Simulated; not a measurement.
Computed results, one entry a study.

```
! title: ZnNi3C (Pm-3m): phonons and vibrational spectra
! method: DFT PBEsol, scalar-relativistic, plane waves, PAW; PAW set soft_1
! program: unnamed code
! settings of one run: cutoff 420 eV, 12×12×12 k-mesh, 2×2×2 q-mesh, Methfessel-Paxton occupations, smearing width 0.2 eV, PAW set soft 1
! cost: 4 runs, 8.2 min in all on 4 threads of Intel Xeon Platinum 8375C at 2.90GHz (Ice Lake), shared host (the runs of this entry)
! notes: This run has no spin polarisation, although Ni can carry a moment. The program’s warnings: vibrations at or below zero. With no gap, or one that is small against the smearing, the frequencies hang on the k mesh and the smearing, most of all near Kohn anomalies. The phonon runs are without spin polarisation, although Ni often carries a moment. The PAW files were made for PBE and serve the other functionals too. The q mesh stands for a supercell only 7.4 Å across, so branches between the solved wavevectors are rough. These are harmonic frequencies at zero temperature: anharmonic shifts, linewidths and thermal expansion are left out.
! space group after relaxation (within 0.01 Å): Pm-3m
! volume per atom: 10.3 Å³
! electronic character: no gap on this mesh
! highest optical mode at the zone centre (no LO-TO term): 634 cm⁻¹
! lowest optical zone-centre mode: 148 cm⁻¹
! lowest mode on the q mesh (acoustic modes at Γ apart): -48.4 cm⁻¹
! highest frequency on the path or at a solved wavevector: 751 cm⁻¹
! imaginary modes on the 2×2×2 q mesh: yes
CELL_PARAMETERS angstrom
3.71988 0.00000 0.00000
0.00000 3.71988 0.00000
0.00000 0.00000 3.71988
ATOMIC_POSITIONS crystal
Zn 0.00000 0.00000 0.00000
Ni 0.00000 0.50000 0.50000
Ni 0.50000 0.50000 0.00000
Ni 0.50000 0.00000 0.50000
C 0.50000 0.50000 0.50000
```

[Logs are printed without paths, hosts, clocks, repeated set-up lines and the standing remarks that a program may print on its own settings, such as how far it seeks lower states.]

[Hosts, paths, dates, database ids (printed as entryN), source tags and the programs' standing remarks are cut or masked in the printed files.]
